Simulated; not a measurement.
# Preparing ZrO2 (P2_1/c) as a host crystal

Aim: the runs on the perfect crystal ZrO2 (P2_1/c) that a defect calculation needs first.

Program: an electronic-structure code. Level of theory: plane-wave PAW DFT, PBEsol; relaxation of the host's cell and atoms; PAW set soft_1, in the first sound run; inputs show where later runs differ. Results are calculated unless marked as measured.

## 1. The structure

It takes space group P2_1/c (No. 14, monoclinic). The conventional cell has a = 5.154 Å, b = 5.228 Å, c = 5.330 Å, α = 90.00°, β = 99.44°, γ = 90.00°. Zr has 7 O at 2.06 to 2.26 Å nearest. Nearest to O lie 3 Zr at 2.06 to 2.16 Å. Nearest to O lie 4 Zr at 2.16 to 2.26 Å. Farther neighbours and most contacts between anions are not listed.

## 2. Host cell relaxation

Lattice and positions are set free, within the symmetry that the program keeps.

cell/input.yaml reads:

```yaml
crystal:
  lattice:
    - [5.1539878, 0.0, 0.0]
    - [0.0, 5.2281087, 0.0]
    - [-0.873866, 0.0, 5.2575678]
  atoms:
    - { symbol: Zr, position: [0.72369083, 0.95785343, 0.79040241] }
    - { symbol: Zr, position: [0.72369083, 0.54214657, 0.29040241] }
    - { symbol: Zr, position: [0.27630917, 0.45785343, 0.70959759] }
    - { symbol: Zr, position: [0.27630917, 0.04214657, 0.20959759] }
    - { symbol: O, position: [0.0692086, 0.16628806, 0.84382813] }
    - { symbol: O, position: [0.0692086, 0.33371194, 0.34382813] }
    - { symbol: O, position: [0.55069697, 0.25742044, 0.02139567] }
    - { symbol: O, position: [0.44930303, 0.75742044, 0.47860433] }
    - { symbol: O, position: [0.55069697, 0.24257956, 0.52139567] }
    - { symbol: O, position: [0.44930303, 0.74257956, 0.97860433] }
    - { symbol: O, position: [0.9307914, 0.66628806, 0.65617187] }
    - { symbol: O, position: [0.9307914, 0.83371194, 0.15617187] }
basis:
  ecutwfc: 420
  xc_grid: 2
hamiltonian:
  xc: pbesol
  pseudopotentials: { kind: paw, paw: { folder: soft_1 }, xc_functional: pbe }
kpoints:
  mp_grid: { grid: [6, 6, 5] }
scf:
  occupations: { method: fixed }
  max_iter: 100
relax:
  f_tol: 0.005
  max_steps: 60
  cell: {}
output:
  forces: true
  stress: true
checkpoint:
  write: "../cell.run"
  compress: false
  write_wavefunctions: false
  write_every: 100000
```

The run is started by

```console
dft run input.yaml --threads 32 --pin off --max-ram 84787MiB --backend cuda --events-out ev --progress --plain --runs-dir out --max-vram 78GiB
```

Numbers of over 12 decimals in the logs are rounded to 6 here.

Log:

```text
[... repeated set-up lines and file paths are left out, and long positions are rounded to six places ...]
Engine: dft, aarch64-unknown-linux-gnu
Pseudopotentials: kind: paw
Pseudopotential: Zr, paw, valence charge 12, recommended cutoff 420 eV (normal), soft_1/Zr.paw
Pseudopotential: O, paw, valence charge 6, recommended cutoff 420 eV (normal), soft_1/O.paw
Functional definition: PBEsol
  exchange = pbesol_x
  correlation = pbesol_c
[...]
Crystal: 12 atoms, lattice volume = 141.668 Å³
Basis set: ecut = 420 eV, 2769 PW (Γ), exchange–correlation on 72×72×72 points (8 copies of the dense FFT grid, shifted against one another)
Bands: 60, of which v1, the nominal top of the filled ones, is band 48 counted from 1 (47 counted from 0)
Symmetry: 4 space group operations
Space group: P21/c (ITA 14), of the structure as read, at distance tolerance 5.2e-5 Å
k-points: 64 of 180
Non-local potential: Zr, projectors of the file, l = 0: 3, l = 1: 2, l = 2: 2, l = 3: 1
Non-local potential: O, projectors of the file, l = 0: 2, l = 1: 2, l = 2: 1
PAW form: soft (Blöchl's): semilocal exchange-correlation on the pseudo side does not see the compensation charge
PAW frozen core: Zr, regenerated for the run's functional, and the local potential with it (the file was generated under x = pbe(κ = 0.804, μ = 0.219515), c = pbe(β = 0.066725))
PAW frozen core: O, regenerated for the run's functional, and the local potential with it (the file was generated under x = pbe(κ = 0.804, μ = 0.219515), c = pbe(β = 0.066725))
PAW one-centre angular grid: Zr, 590 points (default); XC on 64 Gauss nodes
PAW one-centre angular grid: O, 110 points (default); XC on 64 Gauss nodes
Initial density: superposition of atomic densities (chi_scale 0.1, normalization cell, long waves kept (reshape's long-wave potential 0.02 eV rms))
Initial wavefunctions: pseudopotential atomic-orbital guess
[...]
Functional: x = pbesol(κ = 0.804, μ = 0.123457), c = pbesol(β = 0.046)
SCF iter   1: F=—  HF=-21023.572577 eV  |Δ(HF+E_count)|=         —  Δρ=5.12e-2  dr2=3.32e0  Hψ=12854
preconditioner: auto → Resta (q_TF=auto, 2.557 Å⁻¹)  ε∞=4.1  [insulator: Δε(μ)=3.447 eV  Ē_g=16.698 eV  n_scr=34 (ndim 8)  ℏωp=29.3 eV  f_vac=0.000  ε∞_Penn≈4.1]
SCF iter   2: F=—  HF=-21023.315486 eV  |Δ(HF+E_count)|=   2.57e-1  Δρ=3.02e-2  dr2=1.10e0  Hψ=4496
SCF iter   3: F=—  HF=-21023.238247 eV  |Δ(HF+E_count)|=   7.72e-2  Δρ=1.38e-2  dr2=2.76e-1  Hψ=5095
automatic band count: iteration 3 solves 56 bands in place of 60: the levels show a gap, and the empty bands left out lie too high to hold charge; the band table lists the bands solved (type scf.n_extra_bands for more)
[...]
SCF 1 converged in 9 iterations: F = -21023.195216 eV  dr2 = 3.51e-8
  greatest PAW one-centre occupation: 0.996 electrons in one spin orbital (limit 2), on the Zr atom at site 2 (counted from 0), in its partial waves of l = 0
relax step   1: F+E_penalty+E_count = -21023.19521624 eV  Δ(F+E_penalty+E_count) = +0.000e0 eV  max|allowed force component| = 6.885e-2 eV/Å  Δτ_max = 0.0000 Å  P = -3.245 GPa  Ω = 141.668 Å³  (9 SCF iters, dr2 threshold 1.00e-7 eV, accepted)
[... the SCF cycles and remarks between the steps are left out from here to the last step ...]
relax step   2: F+E_penalty+E_count = -21023.22150219 eV  Δ(F+E_penalty+E_count) = -2.629e-2 eV  max|allowed force component| = 4.329e-2 eV/Å  Δτ_max = 0.0075 Å  P = +0.820 GPa  Ω = 139.136 Å³  energy of the carried Pulay correction = +6.635e-3 eV  (6 SCF iters, dr2 threshold 1.20e-6 eV, accepted)
relax step   8: F+E_penalty+E_count = -21023.21772392 eV  Δ(F+E_penalty+E_count) = -1.603e-4 eV  max|allowed force component| = 9.122e-4 eV/Å  Δτ_max = 0.0022 Å  P = -0.003 GPa  Ω = 139.538 Å³  energy of the carried Pulay correction = +1.378e-4 eV  (5 SCF iters, dr2 threshold 2.41e-8 eV, accepted)
[...]
iter 1 solved again at ethr=1.64e-8 eV; its pass at ethr=3.10e-3 eV (dr2=1.57e-5 eV) is discarded
SCF iter   1: F=—  HF=-21023.217613 eV  |Δ(HF+E_count)|=         —  Δρ=3.72e-6  dr2=5.83e-9  Hψ=24512
[...]
SCF iter   2: F=—  HF=-21023.217598 eV  |Δ(HF+E_count)|=   1.48e-5  Δρ=1.86e-6  dr2=1.31e-9  Hψ=7814
SCF iter   3: F=—  HF=-21023.217598 eV  |Δ(HF+E_count)|=  8.66e-10  Δρ=9.58e-7  dr2=4.03e-10  Hψ=4615
SCF iter   4: F=-21023.217598 eV  HF=-21023.217598 eV  |Δ(HF+E_count)|=  4.47e-10  Δρ=2.96e-7  dr2=9.32e-11  Hψ=20396
SCF 9 converged in 4 iterations: F = -21023.217598 eV  dr2 = 9.32e-11
relax step   9: F+E_penalty+E_count = -21023.21759774 eV  Δ(F+E_penalty+E_count) = +1.262e-4 eV  max|allowed force component| = 9.071e-4 eV/Å  Δτ_max = 0.0000 Å  P = -0.004 GPa  Ω = 139.538 Å³  stress off target by 9.27e-3 GPa  SCF on the basis re-selected at this cell (its energy is not comparable with the rows above)  (4 SCF iters)
basis re-selected at this cell: Δ(F+E_penalty+E_count) = +1.262e-4 eV, ΔP = -0.001 GPa vs the last step (what re-selecting the basis moved, of the pressure what is left beyond the Pulay correction that the steps carried, after the strain that the cell walked [...]
SCF converged after 4 iterations
Free energy (F): -21023.217598 eV
Harris-Foulkes:  -21023.217598 eV  (|F-HF|=2.55e-11)
Internal energy: -21023.217598 eV  (E = F + TS)
E sigma→0 (E₀):  -21023.217598 eV
Fermi energy:    10.443520 eV
--- Per-component energies (eV) ---
  E_band       = -364.934221
  E_kinetic    = 2618.861253
  E_local      = -4937.108270  (includes V_loc(G=0)·N_el)
  E_nonlocal   = 714.969085
  E_hartree    = 1713.916935
  E_xc         = -1187.478902
  E_vxc        = -1464.820974  (∫ρ·V_xc dr)
  E_paw        = -12892.315557  (= ΣΔE_a)
  E_vpaw       = -724.675332  (= ΣTr[D̂ρ^β])
  E_aug_tail   = 0.006124  (compensation charges beyond the density's cutoff)
  E_ewald      = -7055.013453
  E_core_change = 0.945187  (= ΣΔE_core)
  E_smearing   = -0.000000  (= −TS)
  E_closure    = -0.000000  (closes the sum)
  Σ components = -21023.217598   (vs F -21023.217598, Δ=0.00e0)
--- Forces (eV/Å), atoms counted from 1 ---
  atom   1  Zr    -0.00000920     0.00000145     0.00003324
  atom   2  Zr    -0.00000920    -0.00000145     0.00003324
  atom   3  Zr     0.00000920     0.00000145    -0.00003324
  atom   4  Zr     0.00000920    -0.00000145    -0.00003324
  atom   5  O      0.00090714     0.00055178    -0.00005568
  atom   6  O      0.00090714    -0.00055178    -0.00005568
  [... 6 more lines of this table ...]
  max |Σ_I F_I| component: 1.08e-19 eV/Å
--- Stress (GPa, compression-positive) ---
       -0.004548       0.000000       0.001149
        0.000000       0.002452       0.000000
        0.001149       0.000000      -0.008989
  P = ⅓ Tr σ = -0.0037 GPa (-0.037 kbar)
--- Band table (eV; the first three rows and the last of 64) ---
  k-point 0: bands = ["-36.8815", "-36.8138", "-36.8059", "-36.8037", "-15.6209", "-15.5577", "-15.5555", "-15.1895", "-15.0957", [... rest cut ...]
  k-point 1: bands = ["-36.8747", "-36.8187", "-36.8060", "-36.8055", "-15.5845", "-15.5185", "-15.4929", "-15.2361", "-15.1607", [... rest cut ...]
--- Relaxed structure (7 steps of the walk, 7 accepted, 2 SCFs on fresh bases) ---
  F+E_penalty+E_count = -21023.21759774 eV   max|allowed force component| = 9.071e-4 eV/Å   (the final SCF, on the basis selected at the relaxed cell)
  cell:  # Å, volume = 139.5383 Å³
    - [5.127908, 7.896461396187345e-19, -0.0071125]
    - [8.010022554694678e-19, 5.211228, 5.831122196204252e-18]
    - [-0.876700, 5.730093496267719e-18, 5.222932]
  atoms:
    - { symbol: Zr, position: [0.722848, 0.956728, 0.790526] }
    - { symbol: Zr, position: [0.722848, 0.543272, 0.290526] }
    - { symbol: Zr, position: [0.277152, 0.456728, 0.709474] }
    - { symbol: Zr, position: [0.277152, 0.043272, 0.209474] }
    - { symbol: O, position: [0.069978, 0.163525, 0.841347] }
    - { symbol: O, position: [0.069978, 0.336475, 0.341347] }
  [... 6 more lines of this table ...]
```

Run time: 7 s. Hardware: 1 × NVIDIA GB200 with 32 threads of Arm Neoverse V2, shared host; peak memory 0.83 GiB; 25 s of CPU time.

The steps of the relaxation:

```
step  energy less that of the first step (eV)  largest force component (eV/Å)  pressure (GPa)  volume (Å³)
   1                                   0.0000                          0.0688           -3.25       141.67
   2                                  -0.0263                          0.0433            0.82       139.14
   3                                  -0.0268                          0.0229            0.04       139.65
   4                                  -0.0269                          0.0143           -0.04       139.69
   5                                  -0.0272                          0.0073           -0.01       139.64
   6                                  -0.0274                          0.0029            0.01       139.59
   7                                  -0.0223                          0.0029           -0.06       139.59
   8                                  -0.0225                          0.0009            0.00       139.54
  9*                                  -0.0224                          0.0009            0.00       139.54
```

Relaxation steps marked * repeat the geometry before them on a plane-wave basis chosen anew for their cell, so energy and pressure can jump there. The log counts 2 steps on a newly chosen plane-wave basis, not all of them marked here; energy and pressure can jump at such steps.

Forces are held to the 4 operations that the run works with; a distortion that breaks them can't arise in this run.

```
     cell as run  before  after  change
           a (Å)   5.154  5.128  -0.5 %
           b (Å)   5.228  5.211  -0.3 %
           c (Å)   5.330  5.296  -0.6 %
           β (°)   99.44  99.61  +0.2 %
volume (Å³/atom)   11.81  11.63  -1.5 %
```

The atoms that moved most (Å, as changes of fractional coordinates times the final cell):

```
atom      dx      dy      dz  length
 O12  -0.006   0.014   0.013   0.020
  O6   0.006   0.014  -0.013   0.020
 O11  -0.006  -0.014   0.013   0.020
  O5   0.006  -0.014  -0.013   0.020
 Zr2  -0.004   0.006   0.001   0.007
 Zr1  -0.004  -0.006   0.001   0.007
 Zr4   0.004   0.006  -0.001   0.007
 Zr3   0.004  -0.006  -0.001   0.007
```

This step gave:

```
pressure : -0.003695 GPa
```

The relaxation ends with a largest force component of 9.1e-4 eV/Å and a pressure of 0.00 GPa.

## 3. Dielectric tensors of the host

The response to a uniform electric field gives the electronic dielectric tensor.

This step: plane-wave PAW DFPT, PBEsol; dielectric tensors, Born charges and zone-centre modes of the host; PAW set soft_1.

eps/input.yaml reads:

```yaml
crystal:
  lattice:
    - [5.1279083163, 0.0, -0.0071125001]
    - [0.0, 5.2112279209, 0.0]
    - [-0.8766996267, 0.0, 5.2229316043]
  atoms:
    - { symbol: Zr, position: [0.7228482262, 0.956728372, 0.7905263313] }
    - { symbol: Zr, position: [0.7228482262, 0.543271628, 0.2905263313] }
    - { symbol: Zr, position: [0.2771517738, 0.456728372, 0.7094736687] }
    - { symbol: Zr, position: [0.2771517738, 0.043271628, 0.2094736687] }
    - { symbol: O, position: [0.0699781314, 0.1635245298, 0.8413470271] }
    - { symbol: O, position: [0.0699781314, 0.3364754702, 0.3413470271] }
    - { symbol: O, position: [0.5513387855, 0.2577180443, 0.0204873365] }
    - { symbol: O, position: [0.4486612145, 0.7577180443, 0.4795126635] }
    - { symbol: O, position: [0.5513387855, 0.2422819557, 0.5204873365] }
    - { symbol: O, position: [0.4486612145, 0.7422819557, 0.9795126635] }
    - { symbol: O, position: [0.9300218686, 0.6635245298, 0.6586529729] }
    - { symbol: O, position: [0.9300218686, 0.8364754702, 0.1586529729] }
basis:
  ecutwfc: 420
hamiltonian:
  xc: pbesol
  pseudopotentials: { kind: paw, paw: { folder: soft_1 }, xc_functional: pbe }
kpoints:
  mp_grid: { grid: [5, 5, 5] }
scf:
  occupations: { method: fixed }
  max_iter: 100
phonons:
  method: dfpt
  dielectric: true
  rigid_motions: translations
```

Log:

```text
[...]
Crystal: 12 atoms, lattice volume = 139.538 Å³
Basis set: ecut = 420 eV, 2735 PW (Γ), exchange–correlation on 72×72×72 points (8 copies of the dense FFT grid, shifted against one another)
Bands: 60, of which v1, the nominal top of the filled ones, is band 48 counted from 1 (47 counted from 0)
Symmetry: 4 space group operations
k-points: 63 of 125 (irreducible under 1 space group operation, time reversal used)
[...]
SCF iter   1: F=—  HF=-21023.643651 eV  |Δ(HF+E_count)|=         —  Δρ=5.20e-2  dr2=3.43e0  Hψ=12273
[...]
SCF iter   2: F=—  HF=-21023.354011 eV  |Δ(HF+E_count)|=   2.90e-1  Δρ=3.06e-2  dr2=1.13e0  Hψ=4608
[...]
SCF iter  11: F=-21023.217618 eV  HF=-21023.217618 eV  |Δ(HF+E_count)|=  6.84e-10  Δρ=1.97e-7  dr2=5.66e-11  Hψ=23947
SCF 1 converged in 11 iterations: F = -21023.217618 eV  dr2 = 5.66e-11
[...]
the response reads at least the filled bands of the reference SCF and the lowest empty band at each k-point, and that SCF's band table does not vouch for those bands. The notice of the band table in this run's record says why
[...]
NSCF: frozen V_eff on 1 k-points
[...]
NSCF: frozen V_eff on 39 k-points, pencils in batches of 32, up to order 240
[...]
DFPT response loops at q = (0, 0, 0) (fractional): preconditioner auto → Resta (q_TF=auto, 2.563 Å⁻¹)  ε∞=4.1 (no band partly filled); β = 1.00, the filter's whole step (`scf.mixing.beta` (0.50) is not read by the response loops at its default; [...]
[...]
DFPT response loops at Γ: preconditioner auto → Resta (q_TF=auto, 2.563 Å⁻¹)  ε∞=4.1 (no band partly filled); β = 1.00, the filter's whole step (`scf.mixing.beta` (0.50) is not read by the response loops at its default; [...]
── the response to a field inside a basis, on 6×6×6 k-points: an SCF that follows is theirs, and a resumed run solves both again ──
[...]
SCF 1 converged in 5 iterations: F = -21023.002618 eV  dr2 = 3.06e-8
[...]
SCF converged after 11 iterations
[...]
296.27      1             2.9694
        307.36      1             0.0000
        308.48      1            71.9658
        312.73      1             0.0000
        324.38      1             0.0000
        337.52      1             0.0000
        340.78      1            30.3565
        348.62      1            55.1999
        375.43      1             0.0000
        377.34      1             0.0000
        390.24      1            52.0718
        404.15      1            30.2893
        458.99      1             0.0000
        467.56      1            18.4956
        475.21      1            30.8649
        479.77      1             0.0000
        525.21      1             0.0000
        536.05      1             0.0000
        560.89      1            14.4302
        591.76      1             0.0000
        617.77      1             0.0000
        625.98      1             0.1253
        703.25      1            18.1510
        736.10      1             0.0000
  optical modes at Γ + LO–TO along q̂ = [1.0000, 0.0000, 0.0000]:
      ω (cm⁻¹)  modes    IR ((D/Å)²/amu)
        106.77      1             0.0000
        167.86      1             0.0000
        174.00      1             0.0000
        175.19      1             0.0654
        183.06      1             0.0000
        219.49      1             0.0000
        233.70      1             6.0832
        238.28      1             0.0081
        249.10      1            19.3788
        296.80      1             0.4778
        307.36      1             0.0000
        312.73      1             0.0000
        324.38      1             0.0000
        337.52      1             0.0000
        340.78      1            30.3565
        348.40      1            50.7268
[...]
optical modes at Γ + LO–TO along q̂ = [0.0000, 1.0000, 0.0000]:
      ω (cm⁻¹)  modes    IR ((D/Å)²/amu)
[...]
optical modes at Γ + LO–TO along q̂ = [0.0000, 0.0000, 1.0000]:
      ω (cm⁻¹)  modes    IR ((D/Å)²/amu)
[...]
467.56      1            18.4956
        471.48      1            29.4439
        479.77      1             0.0000
        525.21      1             0.0000
        536.05      1             0.0000
        560.89      1            14.4302
        591.76      1             0.0000
        617.77      1             0.0000
        625.98      1             0.1253
        654.51      1            90.1969
        706.80      1            24.6418
        736.10      1             0.0000
```

The job ended after 18 s (1 × NVIDIA GB200 with 32 threads; peak memory 3.2 GiB).

Electronic dielectric tensor:

```
5.40 0.00 0.17
0.00 5.46 0.00
0.17 0.00 5.07
```

Static dielectric tensor:

```
23.33  0.00  1.23
 0.00 21.49  0.00
 1.23  0.00 17.10
```

The principal values of the electronic dielectric tensor are 5.00, 5.46 and 5.47. The principal values of the static dielectric tensor are 16.87, 21.49 and 23.57.

(Continued in part 2 of 2.)

[Logs are printed without paths, hosts, clocks, repeated set-up lines and the standing remarks that a program may print on its own settings, such as how far it seeks lower states.]

[Hosts, paths, dates, database ids (printed as entryN), source tags and the programs' standing remarks are cut or masked in the printed files.]

[Runs of the host that timed out are not shown.]

[For some hosts the program warned that the k-mesh of the response run may be too coarse for force constants and the static dielectric constant; such warnings are not always shown.]
